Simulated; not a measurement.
# V_Zn-H2 in ZnO (P6_3mc), charge +1

How does the lattice of ZnO (P6_3mc) respond to V_Zn-H2 at charge +1, and which states lie at the filling edge? The model is a cell of 72 host atoms with 1 Zn taken out and 2 H put in.

Calculated with an electronic-structure code; plane-wave PAW DFT, r2SCAN; relaxation and single points of a defect supercell at fixed charge in a uniform background.

## Step 1: Set-up

The cell holds 73 atoms: 35 Zn, 36 O and 2 H. Its edges and angles: a = 9.705 Å, b = 9.705 Å, c = 10.424 Å, α = 90.0°, β = 90.0°, γ = 120.0°. It derives from ZnO (space group P6_3mc). Nearest the centre at fractional (0.444, 0.556, 0.500): H73 at 0.97 Å, H72 at 0.97 Å, O11 at 1.97 Å, O42 at 1.97 Å, O35 at 1.97 Å, O39 at 1.98 Å, Zn40 at 3.21 Å, Zn9 at 3.21 Å. The cell carries charge +1.

Known beforehand: the electronic dielectric constant, (5.30, 5.30, 5.34), and the static one, (10.07, 10.07, 10.93), from a response run on this crystal (DFPT, PBEsol) at that run's own cell.

The cell's shortest repeat is 9.7 Å.

The run is spin-polarised, with the moment locked to 1 μB.

## Step 2: Relaxation, r2SCAN

Random displacements of about 0.05 Å break the site symmetry at the start, so that the relaxation can reach a distorted minimum if there is one. Forces are taken at one point at (¼, ¼, ¼). The cell holds 1 electron fewer than the neutral one, with a uniform background that keeps it neutral on the whole. The electron count is odd, so at least one spin is unpaired; this run locks the moment at 1 μB.

The input, qp1_M1.relax/input.yaml:

```yaml
crystal:
  lattice:
    - [9.70468648, 0.0, 0.0]
    - [-4.85234324, 8.40450503, 0.0]
    - [0.0, 0.0, 10.424417]
  atoms:
    - { symbol: Zn, position: [0.22222222, 0.11111111, 0.25020876] }
    - { symbol: Zn, position: [0.11111111, 0.22222222, 0.00020876] }
    - { symbol: O, position: [0.22222222, 0.11111111, 0.43994624] }
    - { symbol: O, position: [0.11111111, 0.22222222, 0.18994624] }
    - { symbol: Zn, position: [0.22222222, 0.11111111, 0.75020876] }
    - { symbol: Zn, position: [0.11111111, 0.22222222, 0.50020876] }
    - { symbol: O, position: [0.22222222, 0.11111111, 0.93994624] }
    - { symbol: O, position: [0.11111111, 0.22222222, 0.68994624] }
    - { symbol: Zn, position: [0.22222222, 0.44444444, 0.25020876] }
    - { symbol: Zn, position: [0.11111111, 0.55555556, 0.00020876] }
    - { symbol: O, position: [0.22222222, 0.44444444, 0.43994624] }
    - { symbol: O, position: [0.11111111, 0.55555556, 0.18994624] }
    - { symbol: Zn, position: [0.22222222, 0.44444444, 0.75020876] }
    - { symbol: Zn, position: [0.11111111, 0.55555556, 0.50020876] }
    - { symbol: O, position: [0.22222222, 0.44444444, 0.93994624] }
    - { symbol: O, position: [0.11111111, 0.55555556, 0.68994624] }
    - { symbol: Zn, position: [0.22222222, 0.77777778, 0.25020876] }
    - { symbol: Zn, position: [0.11111111, 0.88888889, 0.00020876] }
    - { symbol: O, position: [0.22222222, 0.77777778, 0.43994624] }
    - { symbol: O, position: [0.11111111, 0.88888889, 0.18994624] }
    - { symbol: Zn, position: [0.22222222, 0.77777778, 0.75020876] }
    - { symbol: Zn, position: [0.11111111, 0.88888889, 0.50020876] }
    - { symbol: O, position: [0.22222222, 0.77777778, 0.93994624] }
    - { symbol: O, position: [0.11111111, 0.88888889, 0.68994624] }
    - { symbol: Zn, position: [0.55555556, 0.11111111, 0.25020876] }
    - { symbol: Zn, position: [0.44444444, 0.22222222, 0.00020876] }
    - { symbol: O, position: [0.55555556, 0.11111111, 0.43994624] }
    - { symbol: O, position: [0.44444444, 0.22222222, 0.18994624] }
    - { symbol: Zn, position: [0.55555556, 0.11111111, 0.75020876] }
    - { symbol: Zn, position: [0.44444444, 0.22222222, 0.50020876] }
    - { symbol: O, position: [0.55555556, 0.11111111, 0.93994624] }
    - { symbol: O, position: [0.44444444, 0.22222222, 0.68994624] }
    - { symbol: Zn, position: [0.55555556, 0.44444444, 0.25020876] }
    - { symbol: Zn, position: [0.44444444, 0.55555556, 0.00020876] }
    - { symbol: O, position: [0.55555556, 0.44444444, 0.43994624] }
    - { symbol: O, position: [0.44444444, 0.55555556, 0.18994624] }
    - { symbol: Zn, position: [0.55555556, 0.44444444, 0.75020876] }
    - { symbol: O, position: [0.55555556, 0.44444444, 0.93994624] }
    - { symbol: O, position: [0.44444444, 0.55555556, 0.68994624] }
    - { symbol: Zn, position: [0.55555556, 0.77777778, 0.25020876] }
    - { symbol: Zn, position: [0.44444444, 0.88888889, 0.00020876] }
    - { symbol: O, position: [0.55555556, 0.77777778, 0.43994624] }
    - { symbol: O, position: [0.44444444, 0.88888889, 0.18994624] }
    - { symbol: Zn, position: [0.55555556, 0.77777778, 0.75020876] }
    - { symbol: Zn, position: [0.44444444, 0.88888889, 0.50020876] }
    - { symbol: O, position: [0.55555556, 0.77777778, 0.93994624] }
    - { symbol: O, position: [0.44444444, 0.88888889, 0.68994624] }
    - { symbol: Zn, position: [0.88888889, 0.11111111, 0.25020876] }
    - { symbol: Zn, position: [0.77777778, 0.22222222, 0.00020876] }
    - { symbol: O, position: [0.88888889, 0.11111111, 0.43994624] }
    - { symbol: O, position: [0.77777778, 0.22222222, 0.18994624] }
    - { symbol: Zn, position: [0.88888889, 0.11111111, 0.75020876] }
    - { symbol: Zn, position: [0.77777778, 0.22222222, 0.50020876] }
    - { symbol: O, position: [0.88888889, 0.11111111, 0.93994624] }
    - { symbol: O, position: [0.77777778, 0.22222222, 0.68994624] }
    - { symbol: Zn, position: [0.88888889, 0.44444444, 0.25020876] }
    - { symbol: Zn, position: [0.77777778, 0.55555556, 0.00020876] }
    - { symbol: O, position: [0.88888889, 0.44444444, 0.43994624] }
    - { symbol: O, position: [0.77777778, 0.55555556, 0.18994624] }
    - { symbol: Zn, position: [0.88888889, 0.44444444, 0.75020876] }
    - { symbol: Zn, position: [0.77777778, 0.55555556, 0.50020876] }
    - { symbol: O, position: [0.88888889, 0.44444444, 0.93994624] }
    - { symbol: O, position: [0.77777778, 0.55555556, 0.68994624] }
    - { symbol: Zn, position: [0.88888889, 0.77777778, 0.25020876] }
    - { symbol: Zn, position: [0.77777778, 0.88888889, 0.00020876] }
    - { symbol: O, position: [0.88888889, 0.77777778, 0.43994624] }
    - { symbol: O, position: [0.77777778, 0.88888889, 0.18994624] }
    - { symbol: Zn, position: [0.88888889, 0.77777778, 0.75020876] }
    - { symbol: Zn, position: [0.77777778, 0.88888889, 0.50020876] }
    - { symbol: O, position: [0.88888889, 0.77777778, 0.93994624] }
    - { symbol: O, position: [0.77777778, 0.88888889, 0.68994624] }
    - { symbol: H, position: [0.499234, 0.665134, 0.470494] }
    - { symbol: H, position: [0.334866, 0.500766, 0.470494] }
  host:
    repeats: [3, 3, 2]
    atoms:
      - { symbol: Zn, position: [0.66666667, 0.33333333, 0.50041752] }
      - { symbol: Zn, position: [0.33333333, 0.66666667, 0.00041752] }
      - { symbol: O, position: [0.66666667, 0.33333333, 0.87989248] }
      - { symbol: O, position: [0.33333333, 0.66666667, 0.37989248] }
total_charge: 1
basis:
  ecutwfc: 500
  xc_grid: 2
hamiltonian:
  xc: r2scan
  pseudopotentials: { kind: paw, paw: { folder: soft_1 } }
kpoints:
  mp_grid: { grid: [1, 1, 1], shift: [0.25, 0.25, 0.25] }
magnetization:
  spin_polarized: true
  initial_magnetization: 1
  spin_locking: { lock_magnetization: hard }
scf:
  occupations: { method: fixed }
  max_iter: 100
output:
  forces: true
  charged_corrections:
    epsilon: [5.3, 5.3, 5.34]
    static_epsilon: [10.07, 10.07, 10.93]
    defect_position: [0.444444, 0.555556, 0.500209]
relax:
  f_tol: 0.02
  max_steps: 80
  random_displacement: { amplitude: 0.05, seed: 3408 }
checkpoint:
  write: "../qp1_M1.relax.run"
  compress: false
  write_wavefunctions: true
  write_every: 100000
```

Command:

```
dft run input.yaml --threads 8 --pin off --max-ram 15073MiB --backend cpu --events-out ev --progress --plain --runs-dir out
```

Numbers of over 12 decimals in the logs are rounded to 6 here.

Log:

```text
[... repeated set-up lines and file paths are left out, and long positions are rounded to six places ...]
Warning: This run holds its total moment fixed (magnetization.spin_locking.lock_magnetization: hard) and mixes its density by anderson or broyden (scf.mixing.algorithm, typed or taken by auto). [...]
Engine: dft, aarch64-unknown-linux-gnu
Pseudopotentials: kind: paw
Pseudopotential: Zn, paw, valence charge 12, recommended cutoff 500 eV (meta_gga), soft_1/Zn.paw
Pseudopotential: O, paw, valence charge 6, recommended cutoff 500 eV (meta_gga), soft_1/O.paw
Pseudopotential: H, paw, valence charge 1, recommended cutoff 500 eV (meta_gga), soft_1/H.paw
Functional definition: r2SCAN
  parameter k0 = 0.174
  parameter k1 = 0.065
  parameter a1 = 4.9479
  exchange = r2scan_x(k0 = k0, k1 = k1, a1 = a1)
  correlation = r2scan_c
Crystal: 73 atoms, lattice volume = 850.248 Å³
Basis set: ecut = 500 eV, 21561 PW (Γ), exchange–correlation on 144×144×160 points (8 copies of the dense FFT grid, shifted against one another)
Bands: 392, of which v1, the nominal top of the filled ones, is band 319 counted from 1 (318 counted from 0)
Symmetry: 1 space group operations
k-points: 1
Non-local potential: Zn, projectors of the file, l = 0: 2, l = 1: 2, l = 2: 3, l = 3: 1
Non-local potential: O, projectors of the file, l = 0: 2, l = 1: 2, l = 2: 1
Non-local potential: H, projectors of the file, l = 0: 2, l = 1: 1
PAW form: soft (Blöchl's): semilocal exchange-correlation on the pseudo side does not see the compensation charge
PAW frozen core: Zn, regenerated for the run's functional (the file was generated under x = pbe(κ = 0.804, μ = 0.219515), c = pbe(β = 0.066725))
PAW frozen core: O, regenerated for the run's functional (the file was generated under x = pbe(κ = 0.804, μ = 0.219515), c = pbe(β = 0.066725))
PAW one-centre angular grid: Zn, 590 points (default); XC on 160 Gauss nodes
PAW one-centre angular grid: O, 302 points (default); XC on 160 Gauss nodes
PAW one-centre angular grid: H, 302 points (default); XC on 160 Gauss nodes
Initial density: superposition of atomic densities (chi_scale 0.1, normalization cell, long waves kept (reshape's long-wave potential 0.37 eV rms))
Starting moments: Σ|m| = 1 μB on 73 of 73 sites
Initial wavefunctions: pseudopotential atomic-orbital guess
Functional: x = r2scan, c = r2scan; τ floored in thin density (d = 2e-4 eV/Å³)
SCF iter   1: F=—  HF=-136952.244888 eV  |F-HF|=—  |Δ(HF+E_count)|=         —  Δρ=6.93e-2 (↑6.54e-2 ↓6.93e-2)  dr2=8.88e1  dr2_τ=4.48e-1  dr2_m=4.96e-1  M=1.000 μB ∫|m|=1.086 μB  β_m=1.20  ethr=3.10e-3  ⟨swp⟩=5.0  Hψ=2847  notcnv=0  defer=138
preconditioner: auto → Resta (q_TF=auto, 2.600 Å⁻¹)  ε∞=5.6  [insulator: Δε(μ)=0.344 eV  Ē_g=15.052 eV  n_scr=242 (ndim 8)  ℏωp=32.1 eV  f_vac=0.001  ε∞_Penn≈5.6]
spin=Collinear: Resta preconditioning applied to the charge; magnetization (m = ρ↑ − ρ↓) channel mixes plain (no charge-response kernel on spin).
SCF iter   2: F=—  HF=-136932.530428 eV  |F-HF|=—  |Δ(HF+E_count)|=    1.97e1  Δρ=3.57e-2 (↑3.57e-2 ↓3.52e-2)  dr2=3.00e1  dr2_τ=9.78e-2  dr2_m=9.88e-3  M=1.000 μB ∫|m|=1.184 μB  β_m=1.20  ethr=3.10e-3  ⟨swp⟩=2.0  Hψ=1438  notcnv=0  defer=139  κ⁻¹=1.0e0(r=1)
SCF iter   3: F=—  HF=-136928.173503 eV  |F-HF|=—  |Δ(HF+E_count)|=    4.36e0  Δρ=1.62e-2 (↑9.53e-3 ↓1.62e-2)  dr2=5.22e0  dr2_τ=6.59e-2  dr2_m=3.55e-1  M=1.000 μB ∫|m|=1.273 μB  β_m=1.20  ethr=3.10e-3  ⟨swp⟩=2.0  Hψ=1413  notcnv=0  defer=141  κ⁻¹=5.0e-2(r=2)
SCF iter   4: F=—  HF=-136927.826586 eV  |F-HF|=—  |Δ(HF+E_count)|=   3.47e-1  Δρ=1.08e-2 (↑7.85e-3 ↓1.08e-2)  dr2=3.42e0  dr2_τ=2.05e-2  dr2_m=5.68e-2  M=1.000 μB ∫|m|=1.255 μB  β_m=1.20  ethr=8.19e-4  ⟨swp⟩=2.0  Hψ=1444  notcnv=0  defer=142  κ⁻¹=1.1e-2(r=3)
SCF iter   5: F=—  HF=-136927.768726 eV  |F-HF|=—  |Δ(HF+E_count)|=   5.79e-2  Δρ=1.10e-2 (↑5.04e-3 ↓1.10e-2)  dr2=1.64e0  dr2_τ=3.27e-2  dr2_m=1.85e-1  M=1.000 μB ∫|m|=1.269 μB  β_m=1.20  ethr=5.37e-4  ⟨swp⟩=3.0  Hψ=1226  notcnv=0  defer=142  κ⁻¹=3.4e-3(r=4)
SCF iter   6: F=—  HF=-136927.846614 eV  |F-HF|=—  |Δ(HF+E_count)|=   7.79e-2  Δρ=5.25e-3 (↑3.81e-3 ↓5.25e-3)  dr2=4.58e-1  dr2_τ=5.98e-3  dr2_m=2.51e-2  M=1.000 μB ∫|m|=1.240 μB  β_m=1.20  ethr=2.57e-4  ⟨swp⟩=2.0  Hψ=1425  notcnv=0  defer=143  κ⁻¹=3.0e-3(r=5)
SCF iter   7: F=—  HF=-136928.011799 eV  |F-HF|=—  |Δ(HF+E_count)|=   1.65e-1  Δρ=2.73e-3 (↑2.59e-3 ↓2.73e-3)  dr2=1.56e-1  dr2_τ=1.30e-3  dr2_m=3.65e-3  M=1.000 μB ∫|m|=1.245 μB  β_m=1.20  ethr=7.19e-5  ⟨swp⟩=2.5  Hψ=1224  notcnv=0  defer=143  κ⁻¹=8.6e-4(r=6)
SCF iter   8: F=—  HF=-136928.025872 eV  |F-HF|=—  |Δ(HF+E_count)|=   1.41e-2  Δρ=2.06e-3 (↑1.22e-3 ↓2.06e-3)  dr2=6.32e-2  dr2_τ=1.09e-3  dr2_m=6.63e-3  M=1.000 μB ∫|m|=1.241 μB  β_m=1.20  ethr=2.45e-5  ⟨swp⟩=2.0  Hψ=1424  notcnv=0  defer=143  κ⁻¹=4.8e-4(r=7)
SCF iter   9: F=—  HF=-136928.023751 eV  |F-HF|=—  |Δ(HF+E_count)|=   2.12e-3  Δρ=1.07e-3 (↑9.28e-4 ↓1.07e-3)  dr2=2.41e-2  dr2_τ=2.40e-4  dr2_m=7.37e-4  M=1.000 μB ∫|m|=1.243 μB  β_m=1.20  ethr=9.92e-6  ⟨swp⟩=2.0  Hψ=1223  notcnv=0  defer=143  κ⁻¹=1.7e-4(r=8)
[...]
relax step   5: F+E_penalty+E_count = -136929.85113672 eV  Δ(F+E_penalty+E_count) = -2.360e-3 eV  max|allowed force component| = 1.739e-2 eV/Å  Δτ_max = 0.0197 Å  (12 SCF iters, accepted)
NSCF: frozen V_eff on 1 k-points
the band table was solved once a step of the walk had ended and its energy, with any forces and stress, was formed, with the checks that follow a solve (3066 applications of the Hamiltonian). They found nothing against the state; [...]
iter 1 solved again at ethr=1.91e-12 eV; its pass at ethr=3.10e-3 eV (dr2=1.22e-8 eV) is discarded
SCF iter   1: F=—  HF=-136929.851137 eV  |F-HF|=—  |Δ(HF+E_count)|=         —  Δρ=6.66e-7 (↑6.66e-7 ↓6.40e-7)  dr2=1.22e-8  dr2_τ=1.15e-10  dr2_m=1.31e-10  M=1.000 μB ∫|m|=1.238 μB  β_m=1.20  ethr=1.91e-12  ⟨swp⟩=2.0  Hψ=2771  notcnv=0
SCF iter   2: F=-136929.851137 eV  HF=-136929.851137 eV  |F-HF|=3.78e-10  |Δ(HF+E_count)|=  6.98e-10  Δρ=4.69e-7 (↑4.62e-7 ↓4.69e-7)  dr2=7.26e-9  dr2_τ=5.14e-11  dr2_m=7.99e-12  M=1.000 μB ∫|m|=1.238 μB  ethr=1.91e-12  ⟨swp⟩=2.5  Hψ=1430  notcnv=0
SCF 6 converged in 2 iterations: F = -136929.851137 eV  dr2 = 7.26e-9
NSCF: frozen V_eff on 1 k-points
the band table was solved once a step of the walk had ended and its energy, with any forces and stress, was formed, with the checks that follow a solve (2222 applications of the Hamiltonian). They found nothing against the state; [...]
SCF converged after 2 iterations
Stability not checked: this state was not tested for a lower state beside it, because the mixer in use, unlike msr1, does not test its closes by its own steps (another_mixer; see scf.mixing.algorithm and scf.lower_state_search)
Magnetization: 1.0000 μB (319.0000 up, 318.0000 down)
Absolute magnetization: 1.2420 μB (∫|ρ↑−ρ↓|, with the PAW one-centre terms)
Spin contamination: 0.0017 ħ² per cell (⟨S²⟩ above its minimum at these occupations)
Per-site moments (μB) at R_I (Å): [(0.00337634, 0.811533), (0.00682662, 0.810166), (0.00756102, 0.802851), [... 70 left out ...]
Free energy (F): -136929.851137 eV
Harris-Foulkes:  -136929.851137 eV  (|F-HF|=3.78e-10)
Internal energy: -136929.851137 eV  (E = F + TS)
E sigma→0 (E₀):  -136929.851137 eV
Fermi energy:    6.447530 (↑ 6.434198, ↓ 6.447530) eV
--- Per-component energies (eV) ---
  E_band       = 662.941203
  E_kinetic    = 11201.562110
  E_local      = -79351.257613  (includes V_loc(G=0)·N_el)
  E_nonlocal   = 30967.919162
  E_hartree    = 29988.415111
  E_xc         = -4982.725013
  E_vxc        = -5446.789370  (∫ρ·V_xc dr)
  E_paw        = -73076.518089  (= ΣΔE_a)
  E_vpaw       = -17007.559419  (= ΣTr[D̂ρ^β])
  E_aug_tail   = 0.011583  (compensation charges beyond the density's cutoff)
  E_vtau       = 322.223960  (kinetic-family band-sum trace: ∫τ·v_τ [+ j·A + Jᵃ·Aᵃ] dr)
  E_ewald      = -51669.716918
  E_core_change = -7.541471  (= ΣΔE_core)
  E_smearing   = -0.000000  (= −TS)
  E_closure    = -0.000000  (closes the sum)
  E_deformation_potential = 13.925271  (in the stress; not in F)
  Σ components = -136929.851137   (vs F -136929.851137, Δ=0.00e0)
--- Forces (eV/Å), atoms counted from 1 ---
  atom   1  Zn     0.00156121    -0.00433359    -0.00222556
  atom   2  Zn    -0.00084219    -0.00125915     0.00019130
  [... 6 atoms left out ...]
  atom   9  Zn     0.00095277    -0.00096289    -0.00879569
  [... 1 atom left out ...]
  atom  11  O      0.00747860     0.00906160     0.00291638
  [... 1 atom left out ...]
  atom  13  Zn    -0.00259677     0.00119171    -0.00058939
  [... 21 atoms left out ...]
  atom  35  O      0.00469753    -0.00272700     0.00334552
  [... 3 atoms left out ...]
  atom  39  O     -0.00630852    -0.00027264    -0.00291138
  atom  40  Zn    -0.00139423     0.01019273    -0.01087651
  [... 1 atom left out ...]
  atom  42  O     -0.00162212    -0.01213705     0.00896934
  [... 1 atom left out ...]
  atom  44  Zn    -0.00105010     0.00280858     0.00253826
  [... 27 atoms left out ...]
  atom  72  H     -0.00104097     0.00542405     0.00132389
  atom  73  H     -0.00033165     0.00770621     0.00223214
  max |Σ_I F_I| component: 1.43e-2 eV/Å
--- Charged-cell corrections in eV (Makov–Payne, q = +1.000 e, ε = [10.070, 10.070, 10.930]) ---
  F (periodic)     = -136929.851137  (uncorrected; the corrections below are reported, never added to it)
  E_corr1          = +0.209311  (monopole, q²α_M/2ε̄L, of the cell on which ε is isotropic)
  F Makov-Payne    = -136929.641825  (F + E_corr1; no measured alignment; for a localised charge, not one spread in a band: unchecked)
  no potential alignment in this run, which stands beside a crystal: run the host's input off dft write-host-input, and read the two finished runs by dft place-levels (neither reads a slab, a wire or a sheet, whose cell leaves a vacuum)
--- Band table (eV) ---
  k-point 0 ↑: bands = ["-14.0323", "-13.9085", "-12.3022", "-12.1951", [... 384 left out ...] "17.6055", "17.6251", "17.6563", "17.7056"]
  k-point 0 ↓: bands = ["-14.0260", "-13.9024", "-12.2709", "-12.1614", [... 384 left out ...] "17.6072", "17.6265", "17.6598", "17.7096"]
--- Relaxed structure (5 steps of the walk, 5 accepted, 0 SCFs on fresh bases) ---
  F+E_penalty+E_count = -136929.85113672 eV   max|allowed force component| = 1.739e-2 eV/Å
  atoms:
    - { symbol: Zn, position: [0.222891, 0.110571, 0.249398] }
    - { symbol: Zn, position: [0.111113, 0.222314, -0.000823] }
    [... 6 atoms left out ...]
    - { symbol: Zn, position: [0.224156, 0.444029, 0.243095] }
    [... 1 atom left out ...]
    - { symbol: O, position: [0.216703, 0.438738, 0.439669] }
    [... 1 atom left out ...]
    - { symbol: Zn, position: [0.225139, 0.445839, 0.747408] }
    [... 21 atoms left out ...]
    - { symbol: O, position: [0.556165, 0.444686, 0.437072] }
    [... 3 atoms left out ...]
    - { symbol: O, position: [0.440903, 0.558088, 0.685480] }
    - { symbol: Zn, position: [0.555883, 0.775896, 0.242638] }
    [... 1 atom left out ...]
    - { symbol: O, position: [0.561213, 0.783302, 0.439201] }
    [... 1 atom left out ...]
    - { symbol: Zn, position: [0.553693, 0.774316, 0.747293] }
    [... 27 atoms left out ...]
    - { symbol: H, position: [0.521048, 0.678580, 0.477582] }
    - { symbol: H, position: [0.321074, 0.478673, 0.478695] }
```

Run time: 4.4 min. Hardware: 8 threads of Arm Neoverse V2, shared host; peak memory 5.1 GiB; 34 min of CPU time.

The steps of the relaxation:

| step | energy less that of the first step (eV) | largest force component (eV/Å) |
| --- | --- | --- |
| 1 | 0.0000 | 3.5503 |
| 2 | -1.1492 | 2.0303 |
| 3 | -1.8129 | 0.4454 |
| 4 | -1.8272 | 0.0537 |
| 5 | -1.8296 | 0.0174 |

The atoms that moved most (Å, from the sites as typed, ahead of the random displacement, the mean shift of all atoms taken out):

| atom | dx | dy | dz | length |
| --- | --- | --- | --- | --- |
| H73 | -0.022 | -0.188 | 0.090 | 0.210 |
| H72 | 0.151 | 0.110 | 0.079 | 0.203 |
| Zn37 | -0.066 | 0.037 | -0.084 | 0.113 |
| Zn6 | 0.004 | -0.104 | 0.036 | 0.110 |
| Zn69 | 0.091 | 0.047 | 0.033 | 0.108 |
| Zn40 | 0.017 | -0.019 | -0.074 | 0.078 |
| Zn9 | 0.025 | -0.006 | -0.069 | 0.074 |
| Zn14 | -0.050 | 0.025 | 0.044 | 0.071 |

The largest force component ends at 0.0174 eV/Å, within the tolerance of 0.02 eV/Å. The energy fell by 1.83 eV, counted from the randomly displaced start.

Neighbours of the ideal centre at the end:

| atom | distance (Å) |
| --- | --- |
| H72 | 1.071 |
| H73 | 1.071 |
| O39 | 1.932 |
| O35 | 1.983 |
| O11 | 2.016 |
| O42 | 2.017 |
| Zn37 | 3.087 |
| Zn44 | 3.165 |
| Zn13 | 3.168 |
| Zn33 | 3.176 |
| Zn30 | 3.176 |
| Zn61 | 3.178 |

Neighbours of the added atoms: H72: O42 0.97, H73 1.94, O39 2.40 Å; H73: O11 0.97, H72 1.94, O39 2.39 Å.

(Part 1 of 2 ends here.)

[Logs are printed without paths, hosts, clocks, repeated set-up lines and the standing remarks that a program may print on its own settings, such as how far it seeks lower states.]

[Hosts, paths, dates, database ids (printed as entryN), source tags and the programs' standing remarks are cut or masked in the printed files.]

[A defect's name tells the site on which it was built; relaxed atoms can leave that site.]

[For some hosts the program warned that the k-mesh of the response run may be too coarse for force constants and the static dielectric constant; such warnings are not shown here.]
